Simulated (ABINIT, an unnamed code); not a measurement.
# TaC (Fm-3m): phonons by linear response, part 3 of 4

How does TaC (Fm-3m) vibrate, and is this structure a minimum?

ABINIT 10.8.3; DFT LDA, scalar-relativistic, plane waves, PseudoDojo norm-conserving pseudopotentials.

So far. Step 4 (Self-consistent run for the response): The cell stands at -0.32 GPa: the relaxation ran with a smoothed and higher cutoff, and the difference is a stress of the finite basis. Step 5 (Linear response at Γ): The acoustic modes at Γ come out as far as 5.1 cm⁻¹ from zero, where they should vanish, a small numerical error. The relaxed cell has a = 4.406 Å (conventional setting).

The database entry behind the starting cell differs from later determinations by our own check (0.1 to 0.3 % short, probably kX units), so it need not match the best structure at ambient conditions.

**7. Dispersion**

anaddb transforms the dynamical matrices to force constants and back along the path; points of the mesh come back as solved, but for the sum rule and, in polar crystals, the LO-TO term at Γ; the rest is interpolation.

anaddb.abi

```
ddb_filepath "all_DDB"
output_file "anaddb.abo"
outdata_prefix "anaddb"
ifcflag 1
ngqpt 2 2 2
nqshft 1
q1shft 0.0 0.0 0.0
asr 1
chneut 0
dipdip 0
dipquad 0
quadquad 0
enunit 0
eivec 0
nph1l 62
qph1l 
    0.0 0.0 0.0 1.0
    0.05 0.0 0.05 1.0
    0.1 0.0 0.1 1.0
    0.15 0.0 0.15 1.0
    0.2 0.0 0.2 1.0
    0.25 0.0 0.25 1.0
    0.3 0.0 0.3 1.0
    0.35 0.0 0.35 1.0
    0.4 0.0 0.4 1.0
    0.45 0.0 0.45 1.0
    0.5 0.0 0.5 1.0
    0.5125 0.025 0.5125 1.0
    0.525 0.05 0.525 1.0
    0.5375 0.075 0.5375 1.0
    0.55 0.1 0.55 1.0
    0.5625 0.125 0.5625 1.0
    0.575 0.15 0.575 1.0
    0.5875 0.175 0.5875 1.0
    0.6 0.2 0.6 1.0
    0.6125 0.225 0.6125 1.0
    0.625 0.25 0.625 1.0
    0.375 0.375 0.75 1.0
    0.3375 0.3375 0.675 1.0
    0.3 0.3 0.6 1.0
    0.2625 0.2625 0.525 1.0
    0.225 0.225 0.45 1.0
    0.1875 0.1875 0.375 1.0
    0.15 0.15 0.3 1.0
    0.1125 0.1125 0.225 1.0
    0.075 0.075 0.15 1.0
    0.0375 0.0375 0.075 1.0
    0.0 0.0 0.0 1.0
    0.05 0.05 0.05 1.0
    0.1 0.1 0.1 1.0
    0.15 0.15 0.15 1.0
    0.2 0.2 0.2 1.0
    0.25 0.25 0.25 1.0
    0.3 0.3 0.3 1.0
    0.35 0.35 0.35 1.0
    0.4 0.4 0.4 1.0
    0.45 0.45 0.45 1.0
    0.5 0.5 0.5 1.0
    0.5 0.475 0.525 1.0
    0.5 0.45 0.55 1.0
    0.5 0.425 0.575 1.0
    0.5 0.4 0.6 1.0
    0.5 0.375 0.625 1.0
    0.5 0.35 0.65 1.0
    0.5 0.325 0.675 1.0
    0.5 0.3 0.7 1.0
    0.5 0.275 0.725 1.0
    0.5 0.25 0.75 1.0
    0.5 0.225 0.725 1.0
    0.5 0.2 0.7 1.0
    0.5 0.175 0.675 1.0
    0.5 0.15 0.65 1.0
    0.5 0.125 0.625 1.0
    0.5 0.1 0.6 1.0
    0.5 0.075 0.575 1.0
    0.5 0.05 0.55 1.0
    0.5 0.025 0.525 1.0
    0.5 0.0 0.5 1.0
```

mrgddb.in

```
all_DDB
merged
3
dfpt_gammao_DDB
dfpt_qo_DS1_DDB
dfpt_qo_DS2_DDB
```

Launch:

```console
$ mrgddb < mrgddb.in > mrgddb.log
$ OMP_NUM_THREADS=1 anaddb anaddb.abi > anaddb.log
```

anaddb.abo, the main output file:

```text
[banners, grids, parts of the stress and lines that vanish by symmetry left out]
-outvars_anaddb: echo values of input variables ----------------------

 Flags :
[...]
Phonon wavevector (reduced coordinates) :  0.00000  0.00000  0.00000
 Phonon energies in Hartree :
[...]
Phonon frequencies in cm-1    :
-  0.000000E+00  0.000000E+00  0.000000E+00  5.769918E+02  5.769918E+02
-  5.769918E+02
[...]
Phonon wavevector (reduced coordinates) :  0.05000  0.00000  0.05000
 Phonon energies in Hartree :
[...]
Phonon frequencies in cm-1    :
-  1.745954E+01  1.745954E+01  3.722465E+01  5.797044E+02  5.797044E+02
-  5.799214E+02
[...]
Phonon wavevector (reduced coordinates) :  0.10000  0.00000  0.10000
 Phonon energies in Hartree :
[...]
Phonon frequencies in cm-1    :
-  3.485420E+01  3.485420E+01  7.140871E+01  5.870211E+02  5.870211E+02
-  5.881400E+02
[...]
Phonon wavevector (reduced coordinates) :  0.15000  0.00000  0.15000
 Phonon energies in Hartree :
[...]
Phonon frequencies in cm-1    :
-  5.260845E+01  5.260845E+01  1.006240E+02  5.967767E+02  5.967767E+02
-  6.000059E+02
[...]
Phonon wavevector (reduced coordinates) :  0.20000  0.00000  0.20000
 Phonon energies in Hartree :
[...]
Phonon frequencies in cm-1    :
-  7.133182E+01  7.133182E+01  1.244307E+02  6.062469E+02  6.062469E+02
-  6.131492E+02
  Phonon wavevector (reduced coordinates) :  0.25000  0.00000  0.25000
 Phonon energies in Hartree :
[...]
Phonon frequencies in cm-1    :
-  9.104543E+01  9.104543E+01  1.433847E+02  6.131013E+02  6.131013E+02
-  6.251779E+02
  Phonon wavevector (reduced coordinates) :  0.30000  0.00000  0.30000
 Phonon energies in Hartree :
[...]
Phonon frequencies in cm-1    :
-  1.108060E+02  1.108060E+02  1.582343E+02  6.161439E+02  6.161439E+02
-  6.344368E+02
  Phonon wavevector (reduced coordinates) :  0.35000  0.00000  0.35000
 Phonon energies in Hartree :
[...]
Phonon frequencies in cm-1    :
-  1.289522E+02  1.289522E+02  1.694496E+02  6.156044E+02  6.156044E+02
-  6.403986E+02
  Phonon wavevector (reduced coordinates) :  0.40000  0.00000  0.40000
 Phonon energies in Hartree :
[...]
Phonon frequencies in cm-1    :
-  1.436089E+02  1.436089E+02  1.772419E+02  6.129282E+02  6.129282E+02
-  6.435361E+02
  Phonon wavevector (reduced coordinates) :  0.45000  0.00000  0.45000
 Phonon energies in Hartree :
[...]
Phonon frequencies in cm-1    :
-  1.531375E+02  1.531375E+02  1.817805E+02  6.101414E+02  6.101414E+02
-  6.448219E+02
  Phonon wavevector (reduced coordinates) :  0.50000  0.00000  0.50000
 Phonon energies in Hartree :
[...]
Phonon frequencies in cm-1    :
-  1.564415E+02  1.564415E+02  1.832611E+02  6.089844E+02  6.089844E+02
-  6.451353E+02
  Phonon wavevector (reduced coordinates) :  0.51250  0.02500  0.51250
 Phonon energies in Hartree :
[...]
Phonon frequencies in cm-1    :
-  1.563423E+02  1.564612E+02  1.829945E+02  6.091487E+02  6.093832E+02
-  6.452722E+02
  Phonon wavevector (reduced coordinates) :  0.52500  0.05000  0.52500
 Phonon energies in Hartree :
[...]
Phonon frequencies in cm-1    :
-  1.560441E+02  1.565155E+02  1.821971E+02  6.096364E+02  6.105678E+02
-  6.456774E+02
  Phonon wavevector (reduced coordinates) :  0.53750  0.07500  0.53750
 Phonon energies in Hartree :
[...]
Phonon frequencies in cm-1    :
-  1.555450E+02  1.565898E+02  1.808757E+02  6.104326E+02  6.125037E+02
-  6.463344E+02
[...]
Phonon wavevector (reduced coordinates) :  0.50000  0.47500  0.52500
 Phonon energies in Hartree :
[...]
Phonon frequencies in cm-1    :
-  9.488127E+01  9.504763E+01  1.294683E+02  6.463597E+02  6.470156E+02
-  6.984623E+02
  Phonon wavevector (reduced coordinates) :  0.50000  0.45000  0.55000
 Phonon energies in Hartree :
[...]
Phonon frequencies in cm-1    :
-  1.000300E+02  1.006208E+02  1.319768E+02  6.444891E+02  6.470349E+02
-  6.951511E+02
  Phonon wavevector (reduced coordinates) :  0.50000  0.42500  0.57500
 Phonon energies in Hartree :
[...]
Phonon frequencies in cm-1    :
-  1.075834E+02  1.086885E+02  1.357635E+02  6.416225E+02  6.470669E+02
-  6.899155E+02
  Phonon wavevector (reduced coordinates) :  0.50000  0.40000  0.60000
 Phonon energies in Hartree :
[...]
Phonon frequencies in cm-1    :
-  1.164544E+02  1.179966E+02  1.403339E+02  6.381090E+02  6.471105E+02
-  6.831649E+02
  Phonon wavevector (reduced coordinates) :  0.50000  0.37500  0.62500
 Phonon energies in Hartree :
[...]
Phonon frequencies in cm-1    :
-  1.256411E+02  1.274275E+02  1.451404E+02  6.343814E+02  6.471633E+02
-  6.754428E+02
  Phonon wavevector (reduced coordinates) :  0.50000  0.35000  0.65000
 Phonon energies in Hartree :
[...]
Phonon frequencies in cm-1    :
-  1.343307E+02  1.361068E+02  1.496558E+02  6.308984E+02  6.472206E+02
-  6.673999E+02
[...]
Phonon wavevector (reduced coordinates) :  0.50000  0.02500  0.52500
 Phonon energies in Hartree :
[...]
Phonon frequencies in cm-1    :
-  1.562126E+02  1.565133E+02  1.827303E+02  6.093688E+02  6.097209E+02
-  6.454064E+02
  Phonon wavevector (reduced coordinates) :  0.50000  0.00000  0.50000
 Phonon energies in Hartree :
[...]
Phonon frequencies in cm-1    :
-  1.564415E+02  1.564415E+02  1.832611E+02  6.089844E+02  6.089844E+02
-  6.451353E+02
-
```

Read from the output:

| Item | Value |
| --- | --- |
| lowest frequency on the path | 0 cm⁻¹ |

Anaddb. Phonon branches along the path, in cm⁻¹:

| point | branch 1 | branch 2 | branch 3 | branch 4 | branch 5 | branch 6 |
| --- | --- | --- | --- | --- | --- | --- |
| Γ | 0 | 0 | 0 | 577 | 577 | 577 |
| halfway | 91 | 91 | 143 | 613 | 613 | 625 |
| X | 156 | 156 | 183 | 609 | 609 | 645 |
| halfway | 154 | 157 | 177 | 613 | 618 | 648 |
| U | 146 | 156 | 158 | 622 | 640 | 655 |
| jump to K | 146 | 156 | 158 | 622 | 640 | 655 |
| halfway | 79 | 103 | 124 | 615 | 631 | 647 |
| Γ | 0 | 0 | 0 | 577 | 577 | 577 |
| halfway | 78 | 78 | 104 | 612 | 612 | 639 |
| L | 93 | 93 | 129 | 647 | 647 | 700 |
| halfway | 126 | 127 | 145 | 634 | 647 | 675 |
| W | 153 | 153 | 158 | 625 | 647 | 647 |
| halfway | 152 | 158 | 172 | 617 | 625 | 650 |
| X | 156 | 156 | 183 | 609 | 609 | 645 |

The phonon branches as a text plot (rows in cm⁻¹):

```
    685 |                                     *********
    656 |         ***************            *  *****************
    627 |    *******   ***********         *****     **********
    598 |  ****     ***          ****    ****                  **
    568 |**                          ****
    539 |
    510 |
    481 |
    452 |
    423 |
    394 |
    364 |
    335 |
    306 |
    277 |
    248 |
    219 |
    189 |         ******                                      ***
    160 |       **  *********                          **********
    131 |    *** ***       ******             ***********
    102 |   *  **            *******       ***********
     73 |  * **                 *****     ****
     44 | ***                     ****   **
     15 |**                          ****
         Γ           X  U|K            Γ         L        W     X
```

All branches are real along the path.

**8. Sums over the zone**

Sums over the zone need many more wavevectors than were solved, so the interpolation is sampled on a dense mesh.

anaddb.abi

```
ddb_filepath "all_DDB"
output_file "anaddb.abo"
outdata_prefix "anaddb"
ifcflag 1
ngqpt 2 2 2
nqshft 1
q1shft 0.0 0.0 0.0
asr 1
chneut 0
dipdip 0
dipquad 0
quadquad 0
prtdos 2
ng2qpt 18 18 18
dosdeltae 4.5563e-06
ntemper 11
temperinc 100.0
tempermin 0.0
```

Launch:

```console
$ OMP_NUM_THREADS=1 anaddb anaddb.abi > anaddb.log
```

anaddb.abo, the main output file:

```text
-outvars_anaddb: echo values of input variables ----------------------

 Flags :
     ifcflag         1
 Miscellaneous information :
         asr         1
      chneut         0
 Interatomic Force Constants Inputs :
      dipdip         0
     dipquad         0
    quadquad         0
      ifcana         0
      ifcout         0
 Description of grid 1 :
        brav         1
       ngqpt         2         2         2
      nqshft         1
      q1shft
                     0.00000000E+00  0.00000000E+00  0.00000000E+00
 Phonon DOS information :
   dosdeltae  4.55630000E-06
    dossmear  4.55633525E-06
 Description of grid 2 (Fourier interp. or BZ sampling):
      ng2qpt        18        18        18
      ngrids         4
      q2shft         0.00000000E+00  0.00000000E+00  0.00000000E+00

================================================================================

 read the DDB information and perform some checks

  ==== Info on the Cryst% object ====
 Real(R)+Recip(G) space primitive vectors, cartesian coordinates (Bohr,Bohr^-1):
 R(1)=  0.0000000  4.1633690  4.1633690  G(1)= -0.1200950  0.1200950  0.1200950
 R(2)=  4.1633690  0.0000000  4.1633690  G(2)=  0.1200950 -0.1200950  0.1200950
 R(3)=  4.1633690  4.1633690  0.0000000  G(3)=  0.1200950  0.1200950 -0.1200950
 Unit cell volume ucvol=  1.4433270E+02 bohr^3
 Angles (23,13,12)=  6.00000000E+01  6.00000000E+01  6.00000000E+01 degrees
 Time-reversal symmetry is present
 Reduced atomic positions [iatom, xred, symbol]:
    1)    0.0000000  0.0000000  0.0000000  Ta
    2)    0.5000000  0.5000000  0.5000000   C

 DDB file with 3 blocks has been read.

================================================================================

 Calculation of the interatomic forces

       Homogeneous q point set in the B.Z.
 Grid q points  :        8
  1)   0.00000000E+00  0.00000000E+00  0.00000000E+00
  2)   5.00000000E-01  0.00000000E+00  0.00000000E+00
  3)   0.00000000E+00  5.00000000E-01  0.00000000E+00
  4)   5.00000000E-01  5.00000000E-01  0.00000000E+00
  5)   0.00000000E+00  0.00000000E+00  5.00000000E-01
  6)   5.00000000E-01  0.00000000E+00  5.00000000E-01
  7)   0.00000000E+00  5.00000000E-01  5.00000000E-01
  8)   5.00000000E-01  5.00000000E-01  5.00000000E-01

 The interatomic forces have been obtained

================================================================================

 Calculation of phonon density of states

 Average speed of sound partial sums:     0.1330987057E-02 (at units)
-                                   =           2.9118 [km/s]

 Debye frequency from partial sums:     0.9890143343E-03 (Ha)
-                                 =     0.6507401713E+01 (THz)
-Debye temperature from partial sums:     0.3123060260E+03 (K)

 Average speed of sound:     0.1671198654E-02 (at units)
-                      =           3.6561 [km/s]

 Debye frequency from DOS:     0.1241814798E-02 (Ha)
-                        =     0.8170748862E+01 (THz)
-Debye temperature from DOS:     0.3921340988E+03 (K)

-
```

Numbers from this step:

- share of modes beyond 3i cm⁻¹ on the dense interpolated mesh: 0

The phonon density of states has structure finer than the step of the table below, so its rows give means over 20 cm⁻¹, whole bins alone (the curve runs from -30 to 730 cm⁻¹). Peaks (cm⁻¹: height): 150.0: 0.0534, 625.0: 0.0690, 645.0: 0.0660.

Tetrahedra. Phonon density of states against wavenumber; means over each step:

wavenumber (cm⁻¹), phonon density of states (1/cm⁻¹/cell) and a bar:
```
        0     0.0000 
       20     0.0003 
       40     0.0016 #
       60     0.0045 ###
       80     0.0107 ######
      100     0.0241 ##############
      120     0.0321 ##################
      140     0.0478 ###########################
      160     0.0256 ###############
      180     0.0030 ##
      200     0.0000 
      220     0.0000 
      240     0.0000 
      260     0.0000 
      280     0.0000 
      300     0.0000 
      320     0.0000 
      340     0.0000 
      360     0.0000 
      380     0.0000 
      400     0.0000 
      420     0.0000 
      440     0.0000 
      460     0.0000 
      480     0.0000 
      500     0.0000 
      520     0.0000 
      540     0.0000 
      560     0.0000 
      580     0.0017 #
      600     0.0087 #####
      620     0.0488 ############################
      640     0.0524 ##############################
      660     0.0282 ################
      680     0.0091 #####
      700     0.0013 #
```

(Continued in part 4 of 4.)

[Host names and launcher messages were left out of these logs when they were recorded.]

[Logs are printed without paths, hosts, clocks, repeated set-up lines and the standing remarks that a program may print on its own settings, such as how far it seeks lower states.]

[Hosts, paths, dates, database ids (printed as entryN), source tags and the programs' standing remarks are cut or masked in the printed files.]
